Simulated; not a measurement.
## What WC (Fm-3m) distorts into

Aim: this structure of WC (Fm-3m) is to be tested for unstable modes, and one is followed downhill.

Main program and level: unnamed code; DFT PBEsol, scalar-relativistic, plane waves, PAW.

Report form: the programs' logs are mostly left out.

## (1) Set-up

The structure is cubic, space group Fm-3m (No. 225). Conventional cell: a = 4.345 Å, b = 4.345 Å, c = 4.345 Å, α = 90.00°, β = 90.00°, γ = 90.00°. Nearest to W lie 6 C at 2.17 Å. C has 6 W at 2.17 Å nearest. Farther neighbours are not listed.

## (2) Phonons on a q mesh

The cell comes from relaxations at this level that are not shown. Stability and thermal properties need the whole zone. Linear response on a 4×4×4 q mesh gives force constants as far as a supercell of that size would.

input.yaml

```yaml
crystal:
  lattice:
    - [0.0, 2.1726318679, 2.1726318679]
    - [2.1726318679, 0.0, 2.1726318679]
    - [2.1726318679, 2.1726318679, 0.0]
  atoms:
    - { symbol: W, position: [0.0, 0.0, 0.0] }
    - { symbol: C, position: [0.5, 0.5, 0.5] }
kpoints:
  mp_grid: { grid: [16, 16, 16] }
hamiltonian:
  xc: pbesol
scf:
  occupations: { method: methfessel_paxton, width: 0.15 }
output:
  eigenvalues: true
phonons:
  method: dfpt
  qmesh: [4, 4, 4]
  temperatures: { t_max: 1000, t_step: 50 }
  qpath:
    path:
      - [[0.0, 0.0, 0.0], [0.5, 0.0, 0.5], [0.625, 0.25, 0.625]]
      - [[0.375, 0.375, 0.75], [0.0, 0.0, 0.0], [0.5, 0.5, 0.5], [0.5, 0.25, 0.75], [0.5, 0.0, 0.5]]
    npoints: 10
```

Started as:

```console
$ dft run input.yaml --threads 4 --pin off --max-ram 7168MiB --backend cpu --events-out ev --progress --plain --runs-dir out
```

It took 3.9 min on 4 threads of Arm Neoverse V2, shared host; peak memory 3.1 GiB; 15 min of CPU time.

This step gave:

| Property | Result |
| --- | --- |
| volume per atom | 10.26 Å³ |
| gap on the k-mesh | 0 eV |
| sum-rule residual before enforcement | 1.25e-4 eV/Å² |
| lowest frequency on the path | -153.9 cm⁻¹ |
| point group | m-3m |
| highest frequency on the path or at a solved wavevector | 690.0 cm⁻¹ |
| highest optical mode at the zone centre (no LO-TO term) | 413.0 cm⁻¹ |
| lowest optical zone-centre mode | 413.0 cm⁻¹ |
| lowest mode on the q mesh (acoustic modes at Γ apart) | -153.9 cm⁻¹ |

Frequencies (cm⁻¹) solved at each irreducible wavevector; negative means imaginary. Frequencies by wavevector, by row:

| q in reciprocal lattice units | star | mode 1 | mode 2 | mode 3 | mode 4 | mode 5 | mode 6 |
| --- | --- | --- | --- | --- | --- | --- | --- |
| 0 0 0 | 1 | 0 | 0 | 0 | 413 | 413 | 413 |
| 0 0 0.25 | 8 | 63 | 63 | 135.3 | 549.3 | 549.3 | 620.1 |
| 0 0 -0.5 | 4 | 51.8 | 51.8 | 137.5 | 619.6 | 619.6 | 690 |
| 0 0.25 0.25 | 6 | 66 | 66 | 99.7 | 484.6 | 484.6 | 656.6 |
| 0 0.25 -0.5 | 24 | -37.8 | 20.9 | 51.6 | 582.3 | 603.7 | 640.1 |
| 0 0.25 -0.25 | 12 | 60.2 | 74 | 133.9 | 512.5 | 644.7 | 677.3 |
| 0 -0.5 -0.5 | 3 | -153.9 | 51.1 | 51.1 | 536 | 554.9 | 554.9 |
| 0.25 -0.5 -0.25 | 6 | -96 | -96 | 118.8 | 568.7 | 568.7 | 656.8 |

Interpolated from a 4×4×4 q mesh. The phonon branches at the labelled points (cm⁻¹):

| point | branch 1 | branch 2 | branch 3 | branch 4 | branch 5 | branch 6 |
| --- | --- | --- | --- | --- | --- | --- |
| Γ | 0 | 0 | 0 | 413 | 413 | 413 |
| halfway | 66 | 66 | 100 | 485 | 485 | 657 |
| X | -154 | 51 | 51 | 536 | 555 | 555 |
| halfway | -133 | 19 | 36 | 547 | 568 | 582 |
| U | -81 | -36 | 48 | 559 | 601 | 633 |
| jump to K | -81 | -36 | 48 | 559 | 601 | 633 |
| halfway | 58 | 85 | 140 | 491 | 613 | 657 |
| Γ | 0 | 0 | 0 | 413 | 413 | 413 |
| halfway | 63 | 63 | 135 | 549 | 549 | 620 |
| L | 52 | 52 | 138 | 620 | 620 | 690 |
| halfway | 13 | 56 | 84 | 596 | 610 | 668 |
| W | -96 | -96 | 119 | 569 | 569 | 657 |
| halfway | -120 | -77 | 82 | 555 | 564 | 611 |
| X | -154 | 51 | 51 | 536 | 555 | 555 |

Symmetry leaves 8 wavevectors to solve. The lowest mode among them, the acoustic zeros apart, lies at q = (0, -0.5, -0.5) and is imaginary, 153.9i cm⁻¹, so the energy falls along it.

## (3) The mode frozen in, largest atomic shift 0 Å

The mode followed lies at q = (0.25, -0.5, -0.25) with frequency 96.0i cm⁻¹ and is 2-fold degenerate, one of the unstable modes though not the softest. At small amplitude the distorted cell has space group no. 121 by a symmetry search on the positions. The undistorted cell that holds it gives the zero of energy on the same k mesh.

System of this step: WC. Symmetry: Fm-3m, No. 225, cubic system. Conventional cell: a = 4.345 Å, b = 4.345 Å, c = 4.345 Å, α = 90.00°, β = 90.00°, γ = 90.00°. W has 6 C at 2.17 Å nearest. Nearest to C lie 6 W at 2.17 Å. Farther neighbours are not listed.

input.yaml

```yaml
crystal:
  lattice:
    - [0.0, 0.0, -4.3452637359]
    - [4.3452637359, 0.0, 0.0]
    - [2.1726318679, -4.3452637359, -2.1726318679]
  atoms:
    - { symbol: W, position: [0.5, 0.5, 0.0] }
    - { symbol: W, position: [0.0, 0.0, 0.0] }
    - { symbol: W, position: [0.25, 0.75, 0.5] }
    - { symbol: W, position: [0.75, 0.25, 0.5] }
    - { symbol: C, position: [0.5, 0.0, 0.0] }
    - { symbol: C, position: [0.0, 0.5, 0.0] }
    - { symbol: C, position: [0.25, 0.25, 0.5] }
    - { symbol: C, position: [0.75, 0.75, 0.5] }
kpoints:
  mp_grid: { grid: [8, 8, 8] }
hamiltonian:
  xc: pbesol
scf:
  occupations: { method: methfessel_paxton, width: 0.15 }
output:
  forces: true
  stress: true
  eigenvalues: true
```

The job ended after 3.6 s (4 threads; peak memory 0.48 GiB; 13 s of CPU time).

This step gave:

```yaml
pressure: 0.02224 GPa
energy_from_the_undistorted_cell: 0 meV/atom
```

The run ends at a pressure of 0.02 GPa.

## (4) The mode frozen in, largest atomic shift 0.08 Å

The atoms are moved along the unstable eigenvector, the largest shift by 0.08 Å, with the cell fixed.

input.yaml, the sections that differ from step 3:

```yaml
crystal:
  lattice:
    - [0.0, 0.0, -4.3452637359]
    - [4.3452637359, 0.0, 0.0]
    - [2.1726318679, -4.3452637359, -2.1726318679]
  atoms:
    - { symbol: W, position: [0.5130184371, 0.4869815629, 0.0] }
    - { symbol: W, position: [-0.0130184371, 0.0130184371, 0.0] }
    - { symbol: W, position: [0.2630184371, 0.7630184371, 0.5] }
    - { symbol: W, position: [0.7369815629, 0.2369815629, 0.5] }
    - { symbol: C, position: [0.4882553279, -0.0117446721, 0.0] }
    - { symbol: C, position: [0.0117446721, 0.5117446721, 0.0] }
    - { symbol: C, position: [0.2382553279, 0.2617446721, 0.5] }
    - { symbol: C, position: [0.7617446721, 0.7382553279, 0.5] }
# kpoints, hamiltonian, scf, output: as in step 3
```

The job ended after 4.2 s (4 threads; peak memory 0.43 GiB; 16 s of CPU time).

This step gave:

```
pressure                         : 0.07308 GPa
energy from the undistorted cell : -5.503 meV/atom
```

The energy, extrapolated to zero smearing, is -5.50 meV/atom against the undistorted cell.

The run ends at a pressure of 0.07 GPa, with forces up to 0.23 eV/Å.

## (5) Energy along the mode, all amplitudes (two of the runs are shown above)

An imaginary frequency means negative curvature, so the energy should fall and then rise again as anharmonic terms take over.

Numbers from this step:

| Item | Value |
| --- | --- |
| depth at the lowest point sampled | 5.503 meV/atom |
| largest atomic shift at that point | 0.08 Å |

Table of energy from the parent by largest atomic shift:

| largest atomic shift (Å) | energy from the parent (meV/atom) |
| --- | --- |
| 0.0000 | 0 |
| 0.0400 | -1.81 |
| 0.0800 | -5.50 |
| 0.1400 | -4.62 |
| 0.2200 | 37.2 |

Displacement at unit largest shift by atom:

| atom | x (Å) | y (Å) | z (Å) | size |
| --- | --- | --- | --- | --- |
| W1 | -0.707 | 0.000 | -0.707 | 1.000 |
| W2 | 0.707 | 0.000 | 0.707 | 1.000 |
| W3 | 0.707 | 0.000 | -0.707 | 1.000 |
| W4 | -0.707 | 0.000 | 0.707 | 1.000 |
| C5 | -0.638 | 0.000 | 0.638 | 0.902 |
| C6 | 0.638 | 0.000 | -0.638 | 0.902 |
| C7 | 0.638 | 0.000 | 0.638 | 0.902 |
| C8 | -0.638 | 0.000 | -0.638 | 0.902 |

The lowest of the steps tried is at 0.08 Å, 5.50 meV/atom below the parent; the bottom of the well need not coincide with a step.

## (6) Relaxing from the distorted cell

Starting from the lowest point found, all atoms and the cell are let go, so that strain and other modes of the same symmetry can join in.

Changes to input.yaml since step 4:

```diff
@@ -24 +24,6 @@
   eigenvalues: true
+relax:
+  adjacent_minimum: "off"
+  f_tol: 0.002
+  max_steps: 120
+  cell: { stress_tol: 0.03 }
```

It took 1.9 min on 4 threads; peak memory 0.48 GiB; 7.2 min of CPU time.

Step by step:

| step | energy less that of the first step (eV) | largest force component (eV/Å) | pressure (GPa) | volume (Å³) |
| --- | --- | --- | --- | --- |
| 1 | 0.0000 | 0.1618 | 0.07 | 82.04 |
| 2 | -0.0166 | 0.1330 | 0.27 | 82.02 |
| 3 | 0.0426 | 0.4721 | 0.62 | 82.26 |
| 4 | -0.0308 | 0.0794 | -0.93 | 82.33 |
| 5 | -0.0370 | 0.0227 | 0.07 | 82.17 |
| 6 | -0.0371 | 0.0128 | 0.01 | 82.18 |
| 7 | -0.0373 | 0.0063 | -0.01 | 82.19 |
| 8 | -0.0392 | 0.0274 | -0.08 | 82.22 |
| 9 | -0.0334 | 0.3709 | 0.16 | 82.34 |
| 10 | -0.0676 | 0.1317 | -0.05 | 82.22 |
| 11 | -0.0481 | 0.8211 | 0.62 | 82.22 |
| 12 | -0.1027 | 0.0459 | 0.13 | 82.17 |
| 13 | -0.1420 | 0.2361 | -0.06 | 82.22 |
| 14 | -0.1106 | 0.7464 | 1.17 | 82.05 |
| 15 | -0.1722 | 0.1079 | 0.63 | 82.04 |
| 16 | -0.1757 | 0.0089 | 0.07 | 82.13 |
| 17 | -0.1758 | 0.0027 | 0.02 | 82.15 |
| 18 | -0.1758 | 0.0004 | 0.00 | 82.15 |
| 19* | -0.1763 | 0.0004 | 0.00 | 82.15 |
| 20 | -0.1763 | 0.0004 | 0.00 | 82.15 |
| 21* | -0.1764 | 0.0003 | 0.00 | 82.15 |

Relaxation steps marked * repeat the geometry before them on a plane-wave basis chosen anew for their cell, so energy and pressure can jump there. Relaxation steps 3, 9, 11, 14 were tried and not accepted.

The run keeps the 8 symmetry operations that it works with, so distortions that break them were not tested.

| cell as run | before | after | change |
| --- | --- | --- | --- |
| a (Å) | 4.345 | 4.299 | -1.1 % |
| b (Å) | 4.345 | 4.299 | -1.1 % |
| c (Å) | 5.322 | 5.385 | +1.2 % |
| α (°) | 65.91 | 66.47 | +0.9 % |
| β (°) | 65.91 | 66.47 | +0.9 % |
| volume (Å³/atom) | 10.26 | 10.27 | +0.1 % |

The atoms that moved most (Å, as changes of fractional coordinates times the final cell):

| atom | dx | dy | dz | length |
| --- | --- | --- | --- | --- |
| W1 | 0.056 | -0.129 | 0.056 | 0.151 |
| W4 | 0.056 | 0.129 | -0.056 | 0.151 |
| W2 | -0.056 | -0.129 | -0.056 | 0.151 |
| W3 | -0.056 | 0.129 | 0.056 | 0.151 |
| C8 | 0.050 | -0.113 | 0.050 | 0.133 |
| C5 | 0.050 | 0.113 | -0.050 | 0.133 |
| C6 | -0.050 | 0.113 | 0.050 | 0.133 |
| C7 | -0.050 | -0.113 | -0.050 | 0.133 |

Final coordinates:

```cif
data_structure
_symmetry_space_group_name_H-M 'P 1'
_symmetry_Int_Tables_number 1
_cell_length_a 4.2992
_cell_length_b 4.2992
_cell_length_c 5.3849
_cell_angle_alpha 66.472
_cell_angle_beta 66.472
_cell_angle_gamma 90.000
_cell_volume 82.15
loop_
_atom_site_label
_atom_site_type_symbol
_atom_site_fract_x
_atom_site_fract_y
_atom_site_fract_z
_atom_site_occupancy
W1 W 0.48550 0.48550 0.02901 1
W2 W 0.98550 0.98550 0.02901 1
W3 W 0.26450 0.76450 0.47099 1
W4 W 0.76450 0.26450 0.47099 1
C5 C 0.51269 0.01269 0.97463 1
C6 C 0.01269 0.51269 0.97463 1
C7 C 0.23731 0.23731 0.52537 1
C8 C 0.73731 0.73731 0.52537 1
```

This step gave:

* pressure: 0.002489 GPa
* volume per atom: 10.27 Å³

The distorted start has space group I-42m; the relaxation ends in P4/nmm.

## (7) The new phase in its own primitive cell

The relaxed structure is symmetrised, reduced to its primitive cell and relaxed tightly, as its phonons need.

System of this step: WC (P4/nmm). It takes space group P4/nmm (No. 129, tetragonal). Conventional cell: a = 3.040 Å, b = 3.040 Å, c = 4.445 Å, α = 90.00°, β = 90.00°, γ = 90.00°. Nearest to W lie 6 C at 2.16 to 2.24 Å. Nearest to C lie 6 W at 2.16 to 2.24 Å. Farther neighbours are not listed.

input.yaml, the sections that differ from step 6:

```yaml
crystal:
  lattice:
    - [3.0400050176, 0.0, 0.0]
    - [0.0, 3.0400050176, 0.0]
    - [0.0, 0.0, 4.4447436973]
  atoms:
    - { symbol: W, position: [0.5, 0.0, 0.720992143] }
    - { symbol: W, position: [0.0, 0.5, 0.279007857] }
    - { symbol: C, position: [0.0, 0.5, 0.7753709374] }
    - { symbol: C, position: [0.5, 0.0, 0.2246290626] }
kpoints:
  mp_grid: { grid: [12, 12, 10] }
relax:
  adjacent_minimum: "off"
  f_tol: 0.001
  max_steps: 60
  cell: { stress_tol: 0.01 }
# hamiltonian, scf, output: as in step 6
```

Elapsed: 18 s, on 4 threads; peak memory 0.44 GiB; 69 s of CPU time.

Little changed from the start: no atom moved by 0.005 Å and no cell edge by 0.1 %.

Numbers from this step:

```yaml
pressure: -3.50e-5 GPa
```

The largest force component left is 0.0079 meV/Å and the pressure is 0.000 GPa, within the tolerances set. The cell now holds 10.27 Å³/atom.

## (8) Modes of the new phase, k-mesh 12×12×10

A relaxed structure may still be a saddle point, so its zone-centre modes are computed. No field response is asked, since the mesh shows no gap.

input.yaml, the sections that differ from step 7:

```yaml
crystal:
  lattice:
    - [3.041010208, 0.0, 0.0]
    - [0.0, 3.041010208, 0.0]
    - [0.0, 0.0, 4.4408169443]
  atoms:
    - { symbol: W, position: [0.5, 0.0, 0.7215787371] }
    - { symbol: W, position: [0.0, 0.5, 0.2784212629] }
    - { symbol: C, position: [0.0, 0.5, 0.774989856] }
    - { symbol: C, position: [0.5, 0.0, 0.225010144] }
output:
  eigenvalues: true
phonons:
  method: dfpt
# kpoints, hamiltonian, scf: as in step 7
# relax: removed
```

Elapsed: 33 s, on 4 threads; peak memory 1.1 GiB.

This step gave:

```yaml
sum_rule_residual_before_enforcement: 1.83e-5 eV/Å²
point_group: 4/mmm
highest_optical_mode_at_the_zone_centre_no_lo_to_term: 518.7 cm⁻¹
lowest_optical_zone_centre_mode: 64.52 cm⁻¹
```

Patterns of degenerate modes are one choice out of their space. Modes at Γ, with each element's share of the kinetic energy:

| mode | frequency (cm⁻¹) | symmetry | W % | C % |
| --- | --- | --- | --- | --- |
| 1 | 0.0 | acoustic | 94 | 6 |
| 2 | 0.0 | acoustic | 94 | 6 |
| 3 | 0.0 | acoustic | 94 | 6 |
| 4 | 64.5 | Eg | 96 | 4 |
| 5 | 64.5 | Eg | 96 | 4 |
| 6 | 179.2 | A1g | 97 | 3 |
| 7 | 390.6 | A2u | 6 | 94 |
| 8 | 486.8 | Eu | 6 | 94 |
| 9 | 486.8 | Eu | 6 | 94 |
| 10 | 517.1 | A1g | 3 | 97 |
| 11 | 518.7 | Eg | 4 | 96 |
| 12 | 518.7 | Eg | 4 | 96 |

Displacements in mode 5 (64.5 cm⁻¹), the largest set to 1:
```
W1  -1.00 -0.01  0.00
W2   1.00  0.01  0.00
C3  -0.81 -0.01  0.00
C4   0.81  0.01  0.00
```

Displacements in mode 6 (179.2 cm⁻¹), the largest set to 1:
```
W1   0.00  0.00  1.00
W2   0.00  0.00 -1.00
C3   0.00  0.00 -0.66
C4   0.00  0.00  0.66
```

Before it was imposed, the acoustic sum rule was missed by 1.8e-5 eV/Å². Small misses are needed for a sound result but don't prove that mesh and cutoff are converged. The lowest optical mode is real, 64.5 cm⁻¹.

## (9) The phases reached

The phases reached along the modes that were followed are set side by side.

Energies are those of the first relaxation, on the mesh of the frozen mode; space group, volume and gap are those of the last relaxation. Phases, by row:

| mode frozen in | space group | energy from parent (meV/atom) | volume (Å³/atom) | gap on mesh (eV) | lowest zone-centre optical mode (cm⁻¹) | largest shift (Å) |
| --- | --- | --- | --- | --- | --- | --- |
| parent | Fm-3m | 0 | 10.26 | 0 | – | – |
| q = (0, -0.5, -0.5), 154i cm⁻¹ | P4/nmm | -23.87 | 10.27 | 0 | 64.5 | 0.126 |
| q = (0.25, -0.5, -0.25), 96i cm⁻¹ | Ibam | -26.11 | 10.28 | 0 | -32.9 | 0.145 |
| q = (0.25, -0.5, -0.25), 96i cm⁻¹ | Fddd | -13.96 | 10.28 | 0 | -59.7 | 0.147 |
| q = (0.25, -0.5, -0.25), 96i cm⁻¹ | P4/nmm | -27.62 | 10.27 | 0 | 64.5 | 0.129 |

## (10) Outcome

```yaml
unstable_mode_of_the_parent: q = (0.25, -0.5, -0.25), 96i cm⁻¹
depth_at_the_lowest_point_sampled: 5.50 meV/atom
largest_atomic_shift_at_that_point: 0.08 Å
space_group_reached_within_0p01_a: P4/nmm
energy_gained_over_the_parent_first_relaxation_on_the_mesh_of_the_frozen_mode: 27.6 meV/atom
volume_per_atom_phase_reached: 10.3 Å³
lowest_optical_zone_centre_mode_phase_reached: 64.5 cm⁻¹
highest_optical_mode_at_the_zone_centre_no_lo_to_term_phase_reached: 519 cm⁻¹
```

What this shows: From this start the structure relaxes into P4/nmm, 27.6 meV/atom below the parent. At the parent's cell the well is 5.503 meV/atom deep on the steps tried, with its lowest point at a shift of 0.08 Å. Relaxing atoms and cell changes the gain by +22.11 meV/atom against the lowest step (energies at zero smearing). Most of the total comes from this relaxation. The frozen pattern makes up only 0 % of the final shifts of the atoms, so other modes or strain give most of the change. The new phase has no imaginary mode at the zone centre of its cell; other wavevectors were not checked. Of the 4 patterns followed to their end from this parent, this one reaches the lowest energy. Each path keeps the symmetry of its pattern, so a lower phase may lie along a pattern not tried. With no gap, or one that is small against the smearing, the frequencies hang on the k mesh and the smearing, most of all near Kohn anomalies. Spin-orbit coupling is left out, which can matter for the heavy elements here.

[Logs are printed without paths, hosts, clocks, repeated set-up lines and the standing remarks that a program may print on its own settings, such as how far it seeks lower states.]

[Hosts, paths, dates, database ids (printed as entryN), source tags and the programs' standing remarks are cut or masked in the printed files.]
